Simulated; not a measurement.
**CrBr2: exchange against strain, a fit and a prediction**

How does one exchange coupling of CrBr2 follow strain? One row of the series is withheld as a test of the fit.

Program: an electronic-structure code. Level of theory: PBEsol; plane-wave spin-polarised DFT, collinear, default PAW files, exchange couplings from one run's states. Results are calculated unless marked as measured.

In doubt: couplings from runs with rigid moments are approximate, which bears on exchange couplings and what follows from them.

### 1. The structure

The structure is monoclinic, space group C2/m (No. 12). The conventional cell has a = 7.489 Å, b = 3.662 Å, c = 6.507 Å, α = 90.00°, β = 96.41°, γ = 90.00°. Cr has 6 Br at 2.55 to 3.20 Å nearest. Nearest to Br lie 3 Cr at 2.55 to 3.20 Å. Farther neighbours and most contacts between anions are not listed.

### 2. The reference run

input.yaml

```yaml
crystal:
  lattice:
    - [3.744669, -1.831055, 0.0]
    - [7.489338, 3.66211, 0.0]
    - [-0.726847, 0.0, 6.465946]
  atoms:
    - { symbol: Cr, position: [0.0, 0.0, 0.0], spin: 3.5 }
    - { symbol: Cr, position: [0.0, 0.5, 0.0], spin: -3.5 }
    - { symbol: Br, position: [0.645774, 0.322887, 0.233228] }
    - { symbol: Br, position: [0.645774, 0.822887, 0.233228] }
    - { symbol: Br, position: [0.354226, 0.177113, 0.766772] }
    - { symbol: Br, position: [0.354226, 0.677113, 0.766772] }
magnetization:
  spin_polarized: true
kpoints:
  mp_grid: { grid: [10, 5, 6] }
  band_path:
    path:
      - [0.0, 0.0, 0.0]
      - [0.0, -0.5, 0.0]
      - [0.0, 0.0, 0.5]
      - [0.0, 0.0, 0.0]
      - [-0.5, -0.5, 0.0]
      - [-0.5, -1.0, 0.5]
      - [0.0, 0.0, 0.0]
    npoints: 11
hamiltonian:
  xc: pbesol
scf:
  occupations: { method: fermi_dirac, width: 0.1 }
  lower_state_search: "off"
output:
  write_bands: true
  eigenstates:
    nscf_kmesh: { grid: [12, 6, 6] }
    top_band: c56
    exchange_couplings: { magnetic: [{ species: Cr }] }
checkpoint:
  read: ground.run
```

Command:

```sh
> dft run input.yaml --threads 2 --pin off --max-ram 5120MiB --backend cpu --events-out ev --progress --plain --runs-dir out
```

Numbers of over 12 decimals in the logs are rounded to 6 here.

The program printed:

```text
[...]
k-point 0 ↑: bands = [... 24 lower, 3.3600, 3.5128, 3.7972, 4.2729, 5.5187, 6.4939, 6.6442, 6.9593, ... 6 higher]
  k-point 1 ↑: bands = [... 24 lower, 3.3762, 3.5143, 3.7946, 4.2777, 5.5368, 6.5148, 6.6527, 7.0488, ... 6 higher]
  k-point 2 ↑: bands = [... 24 lower, 3.3939, 3.5166, 3.7878, 4.2841, 5.5660, 6.5337, 6.6705, 7.1080, ... 6 higher]
  k-point 151 ↓: bands = [... 24 lower, 3.5616, 3.7491, 3.7594, 4.4047, 5.1749, 6.7131, 6.9219, 6.9981, ... 6 higher]
[key lines of the parts left out:]
SCF converged after 3 iterations
Magnetization: -0.0000 μB (28.0000 up, 28.0000 down)
Free energy (F): -17647.446529 eV
Fermi energy:    4.775056 eV
```

Run time: 4.5 min. Hardware: 2 threads of Arm Neoverse V2, shared host; peak memory 3.2 GiB.

No rotation is typed; constrained moments failed or did not fit here, and the run fell back to rigid ones.

The state is antiferromagnetic, the couplings are taken by the formula for rigid moments, and E = −Σ J_ij e_i·e_j over ordered pairs of unit vectors. The series follows the Cr–Cr pairs at 3.66 Å that are the strongest in this run. The other runs scale the cell and the atoms with it by 1 + ε, without relaxing, and converge the same order anew.

### 3. The series

| strain ε (%) | J (meV) | mean-field temperature (K) | largest moment (μB) | cheapest rotation on the mesh | gap |
| --- | --- | --- | --- | --- | --- |
| -4 | -8.06 | 138 | 3.31 | negative | open |
| -2 | ? | ? | ? | ? | ? |
| 0 | -3.769 | 63.2 | 3.47 | negative | open |
| +2 | -2.39 | 39.9 | 3.53 | negative | open |
| +4 | -1.374 | 23.4 | 3.59 | negative | open |

The cheapest rotation is the lowest energy of a small turn of the moments; a negative one marks a state that is not the lowest by its couplings. Wanted: J at strain ε = -2 %.

### 4. The fit

J is a net of several terms, and no law is assured; as a first guess try a power of the distance, |J| ∝ d^(−n), a straight line of ln|J| against ln(1 + ε): ln|J| = a + b ln(1 + ε), with n = −b.

| x = ln(1 + ε) | y = ln\|J\| | x − x̄ | y − ȳ | fit |
| --- | --- | --- | --- | --- |
| -0.04082 | 2.087 | -0.0454 | 0.936 | 2.137 |
| 0 | 1.327 | -0.00455 | 0.176 | 1.250 |
| 0.01980 | 0.8713 | 0.0153 | -0.279 | 0.8190 |
| 0.03922 | 0.3177 | 0.0347 | -0.833 | 0.3967 |

With x̄ = 0.004550 and ȳ = 1.151, least squares gives b = Σ(x − x̄)(y − ȳ)/Σ(x − x̄)² = -21.75 and a = ȳ − b x̄ = 1.250. At x = -0.02020 the line gives y = 1.689, so J = -5.41 meV.

### 5. Results

```json
{"J predicted by the fit": "-5.41 meV", "J of the withheld run": "-5.66 meV", "mean-field temperature of the withheld run": "95.4 K", "largest moment of the withheld run": "3.39 μB", "its cheapest rotation and gap": "negative, open"}
```

**Reading.** The fit predicts -5.41 meV, and the withheld run gave -5.66 meV: a miss of 4.4 %. The line holds the rows used within 9 % of J, so the simple law is only rough over this range. No exponent is read from so poor a fit. In 5 of the 5 runs the program gave no Tyablikov temperature (state not lowest). In every row the state is not the lowest by its own couplings, so another order may lie lower. Where the cheapest rotation is negative the state is not the lowest by its own couplings, or nearly so, and the mean-field temperature can be that of another order; the fit is made on J alone.

What this leaves open: Leaving out the upper third of the empty bands moves the rigid couplings by up to 5.8 % in these runs, a measure of how firm the rows are. Computed site moments are counted inside spheres whose size follows the cell. Couplings at rigid moments can miss size and sign. Atoms were strained with the cell and not relaxed. Temperatures are mean-field values for classical spins, which lie above the model's own transition. Against total energies, these couplings put the other orders at 7.2 meV («antiferro q=(1/2,1/2,0) +−», self-consistent 7.1) and 23 meV («ferro +», self-consistent 22) a magnetic atom above «antiferro q=(0,1/2,0) +−» (free energies at a smearing of 0.1 eV; pairs out to 11.6 Å, the last 1 Å of which moves the sums by up to 0.050 meV; q in fractions of the reciprocal vectors of the smallest cell). The cell is a computed entry of a database, at its computed volume; whether it is the phase that this substance takes at low temperature was not checked, so the results belong to this structure alone. Left out of this account: 1 Monte Carlo run that failed a check (kept pairs that miss the full mean field or do not join the spins in all directions, a cold end out of equilibrium, or a doubtful anisotropy). The program's own search for lower states was off in the run that this rests on.

[Logs and program files are shortened in this print: banners, set-up blocks, solver, clock and traceback lines can be left out without a mark of their own.]

[Logs are printed without paths, hosts, clocks, repeated set-up lines and the standing remarks that a program may print on its own settings, such as how far it seeks lower states.]

[Hosts, paths, dates, database ids (printed as entryN), source tags and the programs' standing remarks are cut or masked in the printed files.]

[Where a cell is said to come from a database of computed structures, the database is the Materials Project.]
